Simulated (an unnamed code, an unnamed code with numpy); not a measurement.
# GaN: gap against imposed strain, fitted and tested on a withheld row

System: GaN, 1 Ga and 1 N in the cell. From the study “GaN under biaxial strain, [001] free”.

Method: DFT r2SCAN, spin-orbit coupling, plane waves, PAW; PAW set soft_1 (unnamed code). Settings shared by all rows: cutoff 600 eV, 8×8×8 k-mesh. Under compression the gap changes by +30 meV for each per cent of compression (line through 5 points, worst residual 0 meV). Under tension the gap changes by -119 meV for each per cent of tension (line through 5 points, worst residual 1 meV). Semilocal functionals usually give gaps that are too small, and light masses that are too light along with them.

In-plane strain imposed, axis [001] free.

Results; the value marked ? is withheld:

| imposed strain | gap (eV) |
| --- | --- |
| -0.02 | 2.2264 |
| -0.015 | 2.2123 |
| -0.01 | 2.1974 |
| -0.005 | 2.1824 |
| 0 | 2.1674 |
| 0.005 | ? |
| 0.01 | 2.0465 |
| 0.015 | 1.9868 |
| 0.02 | 1.9291 |

Q: Choose a law, fit it, and give the withheld gap (imposed strain = 0.005).

**Law.** Strain of this kind splits degenerate edges, and another branch bounds the gap on each side of zero, so two straight lines meet in a kink at x = 0, where x is the imposed strain. In symbols, E_g = c0 + c1 min(x, 0) + c2 max(x, 0), with gap in eV.

**Fit.** Least squares on 8 rows gives c0 = 2.16715, c1 = -2.98769 and c2 = -11.9627.

| imposed strain | computed | fit | computed − fit |
| --- | --- | --- | --- |
| -0.02 | 2.2264 | 2.22690 | -0.00050 |
| -0.015 | 2.2123 | 2.21197 | 0.00033 |
| -0.01 | 2.1974 | 2.19703 | 0.00037 |
| -0.005 | 2.1824 | 2.18209 | 0.00031 |
| 0 | 2.1674 | 2.16715 | 0.00025 |
| 0.01 | 2.0465 | 2.04752 | -0.00102 |
| 0.015 | 1.9868 | 1.98771 | -0.00091 |
| 0.02 | 1.9291 | 1.92790 | 0.00120 |

The gap moves by 29.9 meV for each per cent of compression and by -120 meV for each per cent of tension.

**Prediction.** At imposed strain = 0.005 the law predicts 2.10734 eV. The computed value is 2.1074 eV, within one unit of its last digit of the prediction. The row lies between fitted rows, so this is an interpolation. The miss is of the size of the rounding of the printed values.

Measured cost of this study's runs, whether or not they are used above (unnamed code, r2SCAN, spin-orbit, GaN, 2 atoms, k-mesh 8×8×8, cutoff 600 eV), all on 4 threads of Intel Xeon at 2.50GHz (Skylake/Cascade Lake), shared host:

| run | dense mesh | runs | wall time |
| --- | --- | --- | --- |
| SCF | – | 20 | 9.3 to 18 s each |
| cell relaxation | – | 2 | 18 to 37 s each |
| SCF, dense-mesh levels and bands, from a saved state | 16×16×16 | 1 | 28 s |
| SCF and states at listed k-points, from a saved state | – | 11 | 13 to 32 s each |
| SCF, dense-mesh levels and bands, from a saved state | 12×12×12 | 8 | 31 to 41 s each |

Each time is that of one step. Some steps read the files of earlier runs, which need not all be listed here.

[Hosts, paths, dates, database ids (printed as entryN), source tags and the programs' standing remarks are cut or masked in the printed files.]
